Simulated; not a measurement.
**NbC (Niobocarbide, Fm-3m) under uniaxial strain along [001]**

Wanted: the shifts of the zone-centre modes of NbC (Niobocarbide, Fm-3m) with strain.

Program: an electronic-structure code. Level of theory: DFT PBEsol, scalar-relativistic, plane waves, PAW; PAW set soft_1. Results are calculated unless marked as measured.

This is a report of a sequence of runs, with most program output left out.

### Step 1. The starting structure

It takes space group Fm-3m (No. 225, cubic). The conventional cell has a = 4.469 Å, b = 4.469 Å, c = 4.469 Å, α = 90.00°, β = 90.00°, γ = 90.00°. Nearest to C lie 6 Nb at 2.23 Å. Nearest to Nb lie 6 C at 2.23 Å. Farther neighbours are not listed.

### Step 2. Relaxation

Harmonic phonons are second derivatives at a point where the forces vanish, and they are wanted at zero stress, so atoms and cell are relaxed first.

File input.yaml:

```yaml
crystal:
  lattice:
    - [0.0, 2.23455, 2.23455]
    - [2.23455, 0.0, 2.23455]
    - [2.23455, 2.23455, 0.0]
  atoms:
    - { symbol: C, position: [0.5, 0.5, 0.5] }
    - { symbol: Nb, position: [0.0, 0.0, 0.0] }
kpoints:
  mp_grid: { grid: [16, 16, 16] }
hamiltonian:
  xc: pbesol
  pseudopotentials: { kind: paw, paw: { folder: soft_1 }, xc_functional: pbe }
scf:
  occupations: { method: gaussian, width: 0.1 }
output:
  forces: true
  stress: true
  eigenvalues: true
relax:
  adjacent_minimum: "off"
  f_tol: 0.005
  max_steps: 80
  cell: { stress_tol: 0.05 }
```

Run with:

```bash
$ dft run input.yaml --threads 4 --pin off --max-ram 10240MiB --backend cpu --events-out ev --progress --plain --runs-dir out
```

Wall time 8 s (4 threads of Arm Neoverse N1, shared host); peak memory 0.35 GiB.

Step by step:

| step | energy less that of the first step (eV) | largest force component (eV/Å) | pressure (GPa) | volume (Å³) |
| --- | --- | --- | --- | --- |
| 1 | 0.0000 | 0.0000 | -4.03 | 22.32 |
| 2 | -0.0030 | 0.0000 | 2.20 | 21.88 |
| 3 | -0.0039 | 0.0000 | -0.04 | 22.03 |
| 4* | -0.0036 | 0.0000 | -0.06 | 22.03 |
| 5 | -0.0037 | 0.0000 | 0.00 | 22.03 |
| 6* | -0.0036 | 0.0000 | 0.00 | 22.03 |

Relaxation steps marked * repeat the geometry before them on a plane-wave basis chosen anew for their cell, so energy and pressure can jump there.

The run keeps the 48 symmetry operations that it works with, so distortions that break them were not tested.

```csv
"conventional cell, symmetrised",before,after,change
a (Å),4.469,4.450,-0.4 %
b (Å),4.469,4.450,-0.4 %
c (Å),4.469,4.450,-0.4 %
volume (Å³/atom),11.16,11.01,-1.3 %
```

Final coordinates:

```
C Nb
1.0
     0.00000    2.22493    2.22493
     2.22493    0.00000    2.22493
     2.22493    2.22493    0.00000
C Nb
1 1
Direct
  0.50000 0.50000 0.50000
  0.00000 0.00000 0.00000
```

This step gave:

- pressure: -7.86e-4 GPa
- volume per atom: 11.01 Å³
- gap on the k-mesh: 0 eV

In this step the volume went from 11.16 to 11.01 Å³/atom.

### Step 3. Tight relaxation

Phonons need small forces and stress, so the relaxation is finished with tight tolerances on 16×16×16 k points.

input.yaml, the sections that differ from step 2:

```yaml
crystal:
  lattice:
    - [0.0, 2.2249334338, 2.2249334338]
    - [2.2249334338, 0.0, 2.2249334338]
    - [2.2249334338, 2.2249334338, 0.0]
  atoms:
    - { symbol: C, position: [0.5, 0.5, 0.5] }
    - { symbol: Nb, position: [0.0, 0.0, 0.0] }
scf:
  occupations: { method: methfessel_paxton, width: 0.2 }
relax:
  adjacent_minimum: "off"
  f_tol: 0.001
  max_steps: 60
  cell: { stress_tol: 0.01 }
# kpoints, hamiltonian, output: as in step 2
```

Elapsed: 4.4 s, on 4 threads; peak memory 0.35 GiB; 16 s of CPU time.

Little changed from the start: no atom moved by 0.005 Å and no cell edge by 0.1 %.

Numbers from this step:

* pressure: 0.007291 GPa

The forces vanish by symmetry and the pressure is 0.007 GPa, within the tolerances set. The cell now holds 11.01 Å³/atom.

### Step 4. Modes at rest

The force constants come from the linear response of the density to a displacement.

The modes at rest are the reference of the series.

input.yaml, the sections that differ from step 3:

```yaml
crystal:
  lattice:
    - [0.0, 2.2248818721, 2.2248818721]
    - [2.2248818721, 0.0, 2.2248818721]
    - [2.2248818721, 2.2248818721, 0.0]
  atoms:
    - { symbol: C, position: [0.5, 0.5, 0.5] }
    - { symbol: Nb, position: [0.0, 0.0, 0.0] }
output:
  eigenvalues: true
phonons:
  method: dfpt
# kpoints, hamiltonian, scf: as in step 3
# relax: removed
```

It took 15 s on 4 threads; peak memory 0.59 GiB.

This step gave:

| Quantity | Value |
| --- | --- |
| sum-rule residual before enforcement | 1.54e-5 eV/Å² |
| point group | m-3m |
| highest optical mode at the zone centre (no LO-TO term) | 545.1 cm⁻¹ |
| lowest optical zone-centre mode | 545.1 cm⁻¹ |

Patterns of degenerate modes are one choice out of their space. Modes at Γ, with each element's share of the kinetic energy:

```
mode  frequency (cm⁻¹)  symmetry  C %  Nb %
   1               0.0  acoustic   11    89
   2               0.0  acoustic   11    89
   3               0.0  acoustic   11    89
   4             545.1       T1u   89    11
   5             545.1       T1u   89    11
   6             545.1       T1u   89    11
```

Displacements in mode 6 (545.1 cm⁻¹), the largest set to 1:
```
C1   0.00  0.00  1.00
Nb2  0.00  0.00 -0.13
```

Before it was imposed, the acoustic sum rule was missed by 1.5e-5 eV/Å². Small misses are needed for a sound result but don't prove that mesh and cutoff are converged. The lowest optical mode is real, 545 cm⁻¹.

### Step 5. Relaxation of a member: uniaxial strain of +4 % along [001]

The cell takes a uniaxial strain of +4 % along [001]. The strained length and the angles are held, while the rest of the cell and the atoms relax.

input.yaml, the sections that differ from step 4:

```yaml
crystal:
  lattice:
    - [0.0, 2.2159074621, 2.3138771469]
    - [2.2159074621, 0.0, 2.3138771469]
    - [2.2159074621, 2.2159074621, 0.0]
  atoms:
    - { symbol: C, position: [0.5, 0.5, 0.5] }
    - { symbol: Nb, position: [0.0, 0.0, 0.0] }
  conventional_axes: [[-1, 1, 1], [1, -1, 1], [1, 1, -1]]
output:
  forces: true
  stress: true
  eigenvalues: true
relax:
  adjacent_minimum: "off"
  f_tol: 0.001
  max_steps: 60
  cell: { stress_tol: 0.01, fix: [c, angles] }
# kpoints, hamiltonian, scf: as in step 4
# phonons: removed
```

Elapsed: 10 s, on 4 threads; peak memory 0.41 GiB; 39 s of CPU time.

The steps of the relaxation:

```csv
step,energy less that of the first step (eV),largest force component (eV/Å),pressure (GPa),volume (Å³)
1,0.0000,0.0000,-8.18,22.72
2,-0.0003,0.0000,-7.05,22.64
3,-0.0003,0.0000,-7.32,22.66
4*,-0.0002,0.0000,-7.33,22.66
```

Relaxation steps marked * repeat the geometry before them on a plane-wave basis chosen anew for their cell, so energy and pressure can jump there.

Forces are held to the 16 operations that the run works with; a distortion that breaks them can't arise in this run.

```
conventional cell, symmetrised  before  after  change
                         a (Å)   3.134  3.129  -0.1 %
                         b (Å)   3.134  3.129  -0.1 %
                         c (Å)   4.628  4.628  -0.0 %
              volume (Å³/atom)   11.36  11.33  -0.3 %
```

Final coordinates:

```
C Nb
1.0
     0.00000    2.21289    2.31388
     2.21289    0.00000    2.31388
     2.21289    2.21289    0.00000
C Nb
1 1
Cartesian
  2.2129 2.2129 2.3139
  0.0000 0.0000 0.0000
```

This step gave:

```yaml
pressure: -7.327 GPa
volume_per_atom: 11.33 Å³
```

The forces vanish by symmetry.

### Step 6. Zone-centre modes of the member: uniaxial strain of +4 % along [001]

The zone-centre modes follow for uniaxial strain of +4 % along [001].

input.yaml, the sections that differ from step 5:

```yaml
crystal:
  lattice:
    - [0.0, 2.2128862654, 2.3138771469]
    - [2.2128862654, 0.0, 2.3138771469]
    - [2.2128862654, 2.2128862654, 0.0]
  atoms:
    - { symbol: C, position: [0.5, 0.5, 0.5] }
    - { symbol: Nb, position: [0.0, 0.0, 0.0] }
output:
  eigenvalues: true
phonons:
  method: dfpt
# kpoints, hamiltonian, scf: as in step 5
# relax: removed
```

Run time: 36 s. Hardware: 4 threads; peak memory 0.83 GiB.

Numbers from this step:

| Item | Value |
| --- | --- |
| sum-rule residual before enforcement | 5.36e-5 eV/Å² |
| point group | 4/mmm |
| highest optical mode at the zone centre (no LO-TO term) | 556.1 cm⁻¹ |
| lowest optical zone-centre mode | 412.0 cm⁻¹ |

Patterns of degenerate modes are one choice out of their space. The modes at Γ (shares of kinetic energy by element, %):

```
mode  frequency (cm⁻¹)  symmetry  C %  Nb %
   1               0.0  acoustic   11    89
   2               0.0  acoustic   11    89
   3               0.0  acoustic   11    89
   4             412.0       A2u   89    11
   5             556.1        Eu   89    11
   6             556.1        Eu   89    11
```

Displacements in mode 4 (412.0 cm⁻¹), the largest set to 1:
```
C1   0.00  0.00  1.00
Nb2  0.00  0.00 -0.13
```

Displacements in mode 5 (556.1 cm⁻¹), the largest set to 1:
```
C1   1.00  0.00  0.00
Nb2 -0.13  0.00  0.00
```

The lowest optical mode is real, 412 cm⁻¹, and the highest lies at 556.1 cm⁻¹.

Between step 4 and this run (strain 4 %) the value for the highest optical mode at the zone centre (no LO-TO term) moves from 545 cm⁻¹ to 556 cm⁻¹ (+2 %).

### Step 7. A member of the series: uniaxial strain of -4 % along [001]

The cell takes a uniaxial strain of -4 % along [001]. The strained length and the angles are held, while the rest of the cell and the atoms relax.

input.yaml, the sections that differ from step 6:

```yaml
crystal:
  lattice:
    - [0.0, 2.2351507099, 2.1358865973]
    - [2.2351507099, 0.0, 2.1358865973]
    - [2.2351507099, 2.2351507099, 0.0]
  atoms:
    - { symbol: C, position: [0.5, 0.5, 0.5] }
    - { symbol: Nb, position: [0.0, 0.0, 0.0] }
  conventional_axes: [[-1, 1, 1], [1, -1, 1], [1, 1, -1]]
output:
  forces: true
  stress: true
  eigenvalues: true
relax:
  adjacent_minimum: "off"
  f_tol: 0.001
  max_steps: 60
  cell: { stress_tol: 0.01, fix: [c, angles] }
# kpoints, hamiltonian, scf: as in step 6
# phonons: removed
```

The job ended after 11 s (4 threads; peak memory 0.42 GiB; 42 s of CPU time).

Step by step:

```
step  energy less that of the first step (eV)  largest force component (eV/Å)  pressure (GPa)  volume (Å³)
   1                                   0.0000                          0.0000           12.33        21.34
   2                                  -0.0002                          0.0000           10.84        21.44
   3                                  -0.0003                          0.0000           11.16        21.42
  4*                                  -0.0003                          0.0000           11.17        21.42
```

Relaxation steps marked * repeat the geometry before them on a plane-wave basis chosen anew for their cell, so energy and pressure can jump there.

The run keeps the 16 symmetry operations that it works with, so distortions that break them were not tested.

```csv
"conventional cell, symmetrised",before,after,change
a (Å),3.161,3.167,+0.2 %
b (Å),3.161,3.167,+0.2 %
c (Å),4.272,4.272,+0.0 %
volume (Å³/atom),10.67,10.71,+0.4 %
```

Final coordinates:

```
C Nb
1.0
     0.00000    2.23908    2.13589
     2.23908    0.00000    2.13589
     2.23908    2.23908    0.00000
C Nb
1 1
Direct
  0.50000 0.50000 0.50000
  0.00000 0.00000 0.00000
```

This step gave:

```
pressure        : 11.17 GPa
volume per atom : 10.71 Å³
```

The forces vanish by symmetry.

The cell grew by 0.4 % in volume.

### Step 8. Zone-centre modes of the member: uniaxial strain of -4 % along [001]

The zone-centre modes follow for uniaxial strain of -4 % along [001].

input.yaml, the sections that differ from step 7:

```yaml
crystal:
  lattice:
    - [0.0, 2.2390826116, 2.1358865973]
    - [2.2390826116, 0.0, 2.1358865973]
    - [2.2390826116, 2.2390826116, 0.0]
  atoms:
    - { symbol: C, position: [0.5, 0.5, 0.5] }
    - { symbol: Nb, position: [0.0, 0.0, 0.0] }
output:
  eigenvalues: true
phonons:
  method: dfpt
# kpoints, hamiltonian, scf: as in step 7
# relax: removed
```

Elapsed: 34 s, on 4 threads; peak memory 0.8 GiB.

This step gave:

| Item | Value |
| --- | --- |
| sum-rule residual before enforcement | 5.92e-5 eV/Å² |
| highest optical mode at the zone centre (no LO-TO term) | 677.0 cm⁻¹ |
| lowest optical zone-centre mode | 512.3 cm⁻¹ |

Patterns of degenerate modes are one choice out of their space. The modes at Γ (shares of kinetic energy by element, %):

| mode | frequency (cm⁻¹) | symmetry | C % | Nb % |
| --- | --- | --- | --- | --- |
| 1 | 0.0 | acoustic | 11 | 89 |
| 2 | 0.0 | acoustic | 11 | 89 |
| 3 | 0.0 | acoustic | 11 | 89 |
| 4 | 512.3 | Eu | 89 | 11 |
| 5 | 512.3 | Eu | 89 | 11 |
| 6 | 677.0 | A2u | 89 | 11 |

Displacements in mode 5 (512.3 cm⁻¹), the largest set to 1:
```
C1   1.00  0.00  0.00
Nb2 -0.13  0.00  0.00
```

Displacements in mode 6 (677.0 cm⁻¹), the largest set to 1:
```
C1   0.00  0.00  1.00
Nb2  0.00  0.00 -0.13
```

The lowest optical mode is real, 512 cm⁻¹, and the highest lies at 677.0 cm⁻¹.

Between step 4 and this run (strain -4 %) the value for the highest optical mode at the zone centre (no LO-TO term) moves from 545 cm⁻¹ to 677 cm⁻¹ (+24 %).

### Step 9. The series together

The members are set side by side, also those not shown above.

Stress is positive in compression; energies are extrapolated to zero smearing, and E0 is that at rest; the edges not held and the atoms are relaxed in each cell; all runs use 16×16×16 k points and Methfessel-Paxton smearing of 0.2 eV. State of the crystal along the series:

```
strain (%)  stress along the axis (GPa)  free strain along [100] (%)  free strain along [010] (%)  E - E0 (meV/atom)
        -4                        33.49                       0.6383                       0.6383              43.67
        -3                           24                       0.4616                       0.4616              23.69
        -2                        15.21                       0.3006                       0.3006              10.11
        -1                        7.206                       0.1482                       0.1482              2.427
         0                     0.007291                            0                            0                  0
         1                       -6.518                      -0.1379                      -0.1379              2.263
         2                        -12.4                      -0.2706                      -0.2706              8.794
         3                       -17.55                      -0.4034                      -0.4034              19.13
         4                       -21.97                      -0.5392                      -0.5392              32.68
```

Optical modes are counted from below at rest and tracked from member to member by their patterns, and modes that stay within 0.3 cm⁻¹ of each other stand once; labels, where given, are those at rest; the edges not held and the atoms are relaxed in each cell; all runs use 16×16×16 k points and Methfessel-Paxton smearing of 0.2 eV. Optical modes along the series:

```csv
strain (%),"optical mode 1 T1u, singlet (cm⁻¹)","optical mode 2 T1u, doublet (cm⁻¹)"
-4,677,512.3
-3,642.7,523.9
-2,609.7,532.9
-1,577.4,539.8
0,545.1,545.1
1,512.3,549.4
2,478.7,552.6
3,444.9,554.8
4,412,556.1
```

Value and slope at zero strain of a cubic (a lower polynomial where under five rows exist) through the rows within 2 % of rest. Slopes at rest:

| mode | frequency (cm⁻¹) | shift per percent of strain (cm⁻¹) | shift per GPa of compressive stress (cm⁻¹) |
| --- | --- | --- | --- |
| optical mode 1 T1u, singlet | 545.1 | -32.43 | 4.74 |
| optical mode 2 T1u, doublet | 545.1 | 4.77 | -0.7 |

### Step 10. Outcome

| Quantity | Value |
| --- | --- |
| members | 9 |
| highest optical mode at the zone centre (no LO-TO term), at rest | 545.1 cm⁻¹ |
| Young’s modulus along [001] | 685 GPa |
| optical mode 1 T1u, singlet, shift per percent | -32.43 cm⁻¹ |
| optical mode 2 T1u, doublet, shift per percent | 4.77 cm⁻¹ |

What this shows: The stress changes by 6.85 GPa for each percent, a Young’s modulus of 685 GPa along [001]. For each percent the free edge responds with -0.14 %. The strain lowers the symmetry: the level at 545.1 cm⁻¹ splits, into 677.0 and 512.3 cm⁻¹ at -4 %. Within 2 % of rest optical mode 2 T1u, doublet bends away from a straight line, so a single slope holds only near rest. The fastest shift in the table of slopes is -32.4 cm⁻¹ for each percent (optical mode 1 T1u, singlet), or 4.7 cm⁻¹ for each GPa of compressive stress. For small strain, the measured shift of a line that Raman or infrared light can see, divided by its slope, estimates the stress, if the state of stress is of this kind. These are harmonic frequencies at zero temperature: anharmonic shifts, linewidths and thermal expansion are left out. With no gap, or one that is small against the smearing, the frequencies hang on the k mesh and the smearing, most of all near Kohn anomalies. The runs are without spin polarisation, although the cell has an odd electron count. The PAW files were made for PBE; the program adapts parts of them to the functional of the run, but their partial waves stay those of PBE, an approximation that was not tested in this session. Only the zone centre was solved, so an instability at another wavevector cannot show here.

[Logs are printed without paths, hosts, clocks, repeated set-up lines and the standing remarks that a program may print on its own settings, such as how far it seeks lower states.]

[Hosts, paths, dates, database ids (printed as entryN), source tags and the programs' standing remarks are cut or masked in the printed files.]
